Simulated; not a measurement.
# Angle-resolved view of monolayer SnO, part 3 of 3

Wanted: the bands by layer, the work function or ionisation potential, and valence spectra of monolayer SnO.

DFT, PBEsol, plane-wave PAW, default files, scalar-relativistic (the session's first sound run).

So far, gap on the k-mesh (eV): step 2 (relaxing the atoms) 2.54.

## Step 3: Layer-resolved bands, DOS and potential (continued)

The broadened DOS, unweighted empty DOS by E, zero at the valence-band maximum; read off at these points:

```
E (eV)  broadened DOS, unweighted empty DOS (states/eV/cell)
 -0.94                                                     0
 -0.64                                                     0
 -0.34                                                     0
 -0.04                                                     0
  0.26                                                     0
  0.56                                                     0
  0.86                                                     0
  1.16                                                     0
  1.46                                                     0
  1.76                                                5.5e-4
  2.06                                                0.0266
  2.46                                                 0.484
  2.76                                                  1.53
  3.06                                                  2.81
  3.26                                                  3.14
  3.36                                                  3.11
  3.66                                                  2.53
  3.96                                                  2.04
  4.26                                                  1.57
  4.56                                                  1.21
  4.86                                                  2.09
  5.16                                                  3.72
  5.46                                                  4.59
```

Recipe: projected DOS times atomic cross section and asymmetry factor (linear light, 10° from the polarisation), occupied states only, Fermi edge at 300 K, a Lorentzian width of 0.1 eV growing by 0.03 eV per eV of binding energy, and a resolution of 0.3 eV. Each atom is damped by exp[−depth/(λ cos θ)], θ = 45° from the normal, λ from the universal curve. Curves are cut 10 eV under the photon energy, above any shell that the free atom's threshold puts out of reach, or at the lower edge of the window: 11.2 eV at 21.2 eV, 22.5 eV at 100 eV, 22.5 eV at 250 eV, 22.5 eV at 1486.7 eV and 22.5 eV at 9251.7 eV. Matrix elements of the solid and inelastic losses aren't modelled, nor non-dipole terms, which matter above 3 keV.

Share of each shell in the spectrum's area (%), by photon energy:

```
shell  21.2 eV  100 eV  250 eV  1486.7 eV  9251.7 eV
Sn 5s      0.0     1.5     3.0        3.3       28.8
Sn 5p      8.8     0.2     0.9        1.6        6.2
Sn 4d      0.0    53.6    64.1       89.3       56.7
 O 2s      0.0    12.5    17.5        5.3        8.2
 O 2p     91.2    32.2    14.6        0.5        0.1
```

Cross sections used, in Mb an electron:

```
shell  21.2 eV  100 eV  250 eV  1486.7 eV  9251.7 eV
Sn 5s   0.0091   0.032   0.010     6.1e-4     1.8e-5
Sn 5p     0.64   0.012  0.0049     3.7e-4     5.4e-6
Sn 4d        -    0.20   0.074     0.0037     1.0e-5
 O 2s        -    0.26   0.059     9.4e-4     4.8e-6
 O 2p      2.7    0.29   0.023     6.3e-5     5.3e-8
```

Regions along c: top from 9.7 to 14.1 Å, middle from 8.3 to 9.5 Å.

States with weight above 0.08 nearest the zero at S of the zone, within the window kept, -6.6 to 6.4 eV (levels that the program groups as degenerate share a row):

```
E (eV)  weight, total  weight, top  weight, middle
 -4.01           1.00         0.14            0.61
 -4.01           1.00         0.11            0.61
 -3.36           1.00         0.02            0.81
 -3.36           1.00         0.08            0.81
 -0.65           1.00         0.58            0.32
 -0.64           1.00         0.05            0.32
  3.01           1.00         0.72            0.20
  3.02           1.00         0.04            0.20
  5.71           1.00         0.42            0.47
  5.72           1.00         0.03            0.47
```

States with weight above 0.08 nearest the zero at Γ of the zone, within the window kept, -6.6 to 6.4 eV (levels that the program groups as degenerate share a row):

```
E (eV)  weight, total  weight, top  weight, middle
 -5.08           1.00         0.06            0.80
 -4.79           1.00         0.07            0.78
 -3.89           1.00         0.40            0.16
 -2.70           1.00         0.04            0.86
 -2.19           1.00         0.08            0.66
 -0.85           1.00         0.02            0.90
 -0.18           1.00         0.28            0.36
  2.81           1.00         0.25            0.41
  3.07           1.00         0.18            0.51
  5.19           1.00         0.13            0.05
```

States with weight above 0.08 nearest the zero at N of the zone, within the window kept, -6.6 to 6.4 eV (levels that the program groups as degenerate share a row):

```
E (eV)  weight, total  weight, top  weight, middle
 -4.41           1.00         0.16            0.50
 -3.77           1.00         0.14            0.53
 -1.68           1.00         0.02            0.92
 -1.16           1.00         0.38            0.21
 -0.51           1.00         0.38            0.21
 -0.42           1.00         0.01            0.93
  2.88           1.00         0.43            0.09
  3.08           1.00         0.39            0.15
  4.96           1.00         0.38            0.20
  5.39           1.00         0.38            0.20
```

States with weight above 0.08 nearest the zero at P of the zone, within the window kept, -6.6 to 6.4 eV (levels that the program groups as degenerate share a row):

```
E (eV)  weight, total  weight, top  weight, middle
 -4.41           1.00         0.16            0.50
 -3.77           1.00         0.14            0.53
 -1.68           1.00         0.02            0.92
 -1.16           1.00         0.38            0.21
 -0.51           1.00         0.38            0.21
 -0.42           1.00         0.01            0.93
  2.88           1.00         0.43            0.09
  3.08           1.00         0.39            0.15
  4.96           1.00         0.38            0.20
  5.39           1.00         0.38            0.20
```

The largest force component on a free atom is 0.041 eV/Å, a little over the usual target of 0.03 eV/Å.

## Step 4: With spin–orbit coupling

This step: DFT, PBEsol, plane-wave PAW, default files, with spin-orbit coupling.

Spin–orbit coupling splits and shifts levels of heavy atoms, so the bands are solved again with spinors.

Contents of input.yaml:

```yaml
crystal:
  lattice:
    - [3.7986313322, 0.0, 0.0]
    - [0.507972433, 3.7645137808, 0.0]
    - [0.0, 0.0, 17.73552]
  atoms:
    - { symbol: Sn, position: [0.0150038108, 0.0150038108, 0.5669429412] }
    - { symbol: O, position: [1.0144012226, 0.5142943288, 0.5009255109] }
    - { symbol: O, position: [0.5142943288, 1.0144012226, 0.5009255109] }
    - { symbol: Sn, position: [0.5153006378, 0.5153006378, 0.4349679789] }
kpoints:
  mp_grid: { grid: [8, 8, 1] }
  band_path:
    path:
      - [[0.5, 0.0, 0.0], [0.0, 0.0, 0.0], [0.5, 0.5, 0.0]]
      - [[0.5, -0.5, 0.0], [0.0, 0.0, 0.0]]
    npoints: 20
scf:
  occupations: { method: fermi_dirac, width: 0.02 }
  n_extra_bands: 16
hamiltonian:
  xc: pbesol
  pseudopotentials: { kind: paw_fr }
output:
  forces: true
  write_potential: true
  volumetric_format: []
  fatbands: true
magnetization:
  noncollinear: true
  spin_orbit: true
```

Launch:

```sh
> dft run input.yaml --threads 4 --pin off --max-ram 10240MiB --backend cpu --events-out ev --progress --plain --runs-dir out
```

Numbers of over 12 decimals in the logs are rounded to 6 here.

Output:

```text
[...]
non-collinear run that drives no moment, with spin-orbit: no starting moment large enough to seed its density (crystal.atoms[].spin), no starting occupations that ask for one, no magnetisation constraint and no magnetic field, so the semilocal B_xc is pinned to zero
Crystal: 4 atoms, lattice volume = 253.618 Å³
Basis set: ecut = 420 eV, 4975 PW (Γ), exchange–correlation on 54×54×240 points (8 copies of the dense FFT grid, shifted against one another)
Bands: 56, of which v1, the nominal top of the filled ones, is band 40 counted from 1 (39 counted from 0)
Symmetry: 2 space group operations + 2 with time reversal
[...]
k-points: 21 of 64 (time reversal used)
Projection manifold: j_resolved (fully-relativistic pseudo-atomic orbitals)
[...]
SCF iter   1: F=—  HF=-13028.662839 eV  |F-HF|=—  |Δ(HF+E_count)|=         —  Δρ=6.79e-2  dr2=1.47e1  dr2_m=0.00e0 (ungated)  ethr=3.10e-3  |M|=0.00e0 ∫|m|=0.00e0 μB  |m|>n=0.0e0 m-floor=0.0e0 τ_xc=0.0e0  β_m=0.30  ⟨swp⟩=8.4  Hψ=6594  notcnv=0  defer=60
[...]
spin=Noncollinear: Resta preconditioning applied to the charge; magnetization (m_x, m_y, m_z) channels mix plain (no charge-response kernel on spin).
SCF iter   2: F=—  HF=-13025.108389 eV  |F-HF|=—  |Δ(HF+E_count)|=    3.55e0  Δρ=1.95e-2  dr2=6.63e-1  dr2_m=0.00e0 (ungated)  ethr=3.10e-3  |M|=0.00e0 ∫|m|=0.00e0 μB  |m|>n=0.0e0 m-floor=0.0e0 τ_xc=0.0e0  β_m=0.31  ⟨swp⟩=4.0  Hψ=2607  notcnv=0  defer=236
[...]
SCF iter   9: F=-13024.939509 eV  HF=-13024.939509 eV  |F-HF|=1.00e-8  |Δ(HF+E_count)|=   1.28e-7  Δρ=2.26e-6  dr2=8.35e-9  dr2_m=0.00e0 (ungated)  ethr=2.50e-10  |M|=0.00e0 ∫|m|=0.00e0 μB  |m|>n=0.0e0 m-floor=0.0e0 τ_xc=0.0e0  ⟨swp⟩=22.9  Hψ=11313  notcnv=0
SCF 1 converged in 9 iterations: F = -13024.939509 eV  dr2 = 8.35e-9
[...]
WARN: The input density's exchange-correlation potential varies sharply where the density is thin. Do not read a vacuum level from v_tot or v_xc, or from such a field of the output density. On a cell that repeats whose density bears no net charge and no dipole along the vacuum's axis use v_es (v_loc + v_h of the components); under efield.dipole_correction with no amplitude use v_es + v_field, which holds any external [...]
SCF converged after 9 iterations
Magnetization: |M| = 0.0000 μB,  M = (+0.0000, +0.0000, +0.0000) μB
Absolute magnetization: 0.0000 μB (∫|m|)
  site 0: m = (+0.0000, +0.0000, +0.0000) μB, |m| = 0.0000 μB  (R = 0.92 Å)
  site 1: m = (+0.0000, +0.0000, +0.0000) μB, |m| = 0.0000 μB  (R = 0.92 Å)
  site 2: m = (+0.0000, +0.0000, +0.0000) μB, |m| = 0.0000 μB  (R = 0.92 Å)
  site 3: m = (+0.0000, +0.0000, +0.0000) μB, |m| = 0.0000 μB  (R = 0.92 Å)
Free energy (F): -13024.939509 eV
[...]
Internal energy: -13024.939509 eV  (E = F + TS)
E sigma→0 (E₀):  -13024.939509 eV
Fermi energy:    -0.175536 eV
[...]
--- Forces (eV/Å), atoms counted from 1 ---
  atom   1  Sn    -0.00822527    -0.00718992     0.02648868
  atom   2  O      0.00873984     0.01109527     0.00702036
  atom   3  O      0.01216435     0.00717762     0.00702036
  atom   4  Sn    -0.01267895    -0.01108300    -0.04051240
  max |Σ_I F_I| component: 1.70e-5 eV/Å
--- Band table (eV; the first three rows and the last of 21) ---
  k-point 0: bands = [... 36 lower, -2.3099, -2.3099, -1.6284, -1.6284, 1.3526, 1.3526, 1.6041, 1.6041, ... 12 higher]
  k-point 1: bands = [... 36 lower, -2.4836, -2.4835, -1.6056, -1.6054, 1.7262, 1.7267, 1.9307, 1.9315, ... 12 higher]
  k-point 2: bands = [... 36 lower, -2.7840, -2.7839, -1.5800, -1.5798, 2.3013, 2.3032, 2.4991, 2.5003, ... 12 higher]
  k-point 20: bands = [... 36 lower, -1.9606, -1.9606, -1.8841, -1.8841, 1.4171, 1.4171, 1.6131, 1.6131, ... 12 higher]
```

Elapsed: 1.7 min, on 4 threads of Arm Neoverse V1, shared host; peak memory 1.5 GiB; 6.8 min of CPU time.

This step gave:

```
free energy                                                         : -13024.9395 eV
Fermi energy                                                        : -0.1755 eV
gap on the k-mesh                                                   : 2.571 eV
gap on the path                                                     : 2.488 eV
least direct gap on the path                                        : 2.570 eV
valence top on path                                                 : 0 eV
ionisation potential, upper face                                    : 5.375 eV
upper vacuum level less the lowest empty level (Kohn–Sham affinity) : 2.887 eV
ionisation potential, lower face                                    : 5.375 eV
```

The electronic bands at the labelled points (eV, zero at the valence-band maximum; v1 is the highest filled band, c1 the lowest empty one):

```
    point     v4     v3     v2     v1    c1    c2    c3    c4
        S  -0.64  -0.64  -0.64  -0.64  3.01  3.01  3.02  3.02
  halfway  -1.33  -1.33  -0.13  -0.12  3.76  3.76  3.95  3.96
        Γ  -0.85  -0.85  -0.17  -0.17  2.81  2.81  3.06  3.06
  halfway  -0.61  -0.61  -0.32  -0.32  3.86  3.86  4.56  4.56
        N  -0.51  -0.51  -0.43  -0.43  2.87  2.87  3.07  3.07
jump to P  -0.51  -0.51  -0.43  -0.43  2.87  2.87  3.07  3.07
  halfway  -1.64  -1.64   0.00   0.00  2.75  2.75  4.47  4.47
        Γ  -0.85  -0.85  -0.17  -0.17  2.81  2.81  3.06  3.06
```

Side by side:

```
                                                                quantity  this run  base run  difference
                                   ionisation potential, upper face (eV)    5.3749    5.3646      0.0103
upper vacuum level less the lowest empty level (Kohn–Sham affinity) (eV)    2.8869    2.8696      0.0173
                                                    gap on the path (eV)    2.4883     2.495    -0.00670
                                                  gap on the k-mesh (eV)    2.5715    2.5790    -0.00752
```

On this path the gap is indirect, 2.49 eV, with the valence top between P and Γ and the conduction bottom between P and Γ. The least direct gap is 2.57 eV.

## Step 5: Summary of results

| Quantity | Value |
| --- | --- |
| ionisation potential | 5.36 eV |
| electron affinity (Kohn–Sham) | 2.87 eV |

The valence top of monolayer SnO lies 5.36 eV below the vacuum and the lowest empty level 2.87 eV without spin–orbit coupling (5.37 and 2.89 eV with it). The gap on the path is indirect, between two points on the line from P to Γ; with spin–orbit coupling it is indirect, between two points on the line from P to Γ, 2.49 eV. At 21.2 eV the valence spectrum has its highest listed peaks within 10.8 eV at 0.7 eV (O 2p), 2.4 eV (O 2p), 3.5 eV (O 2p), 4.1 eV (O 2p) and 4.7 eV (O 2p). At 1486.7 eV the valence spectrum has its highest listed peaks within 13 eV at 0.2 eV (Sn 5s), 1.2 eV (Sn 5s), 4.1 eV (mixed, Sn 5s leading), 4.8 eV (mixed, Sn 5s leading) and 7.1 eV (Sn 5s), and the deeper Sn 4d line at 20.2 eV is higher still (without the spin–orbit splitting that a measurement shows). The shell named is the one with most of the intensity, cross sections included, not always the one with most states there. In the main run, from 1486.7 eV towards hard X-rays the Sn 5s share grows by 26 points, as its cross section falls more slowly with photon energy than those of the shells it gains on. With spin-orbit coupling on, the ionisation potential stays within 0.02 eV. The in-plane lattice is the parent's, not this functional's own, and band edges are sensitive to such strain. Where the k-mesh misses a band edge that the path finds, ionisation potential and affinity are moved to the path's edges (steps: bands and soc). Semilocal functionals put filled localised shells such as Sn 4d too near the top of the filled states. The affinity uses the Kohn–Sham gap, which is too small, so the true affinity is lower and the true ionisation potential usually higher.

[Logs are printed without paths, hosts, clocks, repeated set-up lines and the standing remarks that a program may print on its own settings, such as how far it seeks lower states.]

[Hosts, paths, dates, database ids (printed as entryN), source tags and the programs' standing remarks are cut or masked in the printed files.]

[Maps of the electrostatic potential energy from the program leave out the sawtooth potential of an applied field or a dipole correction, so their vacuum need not be flat; work functions include it.]
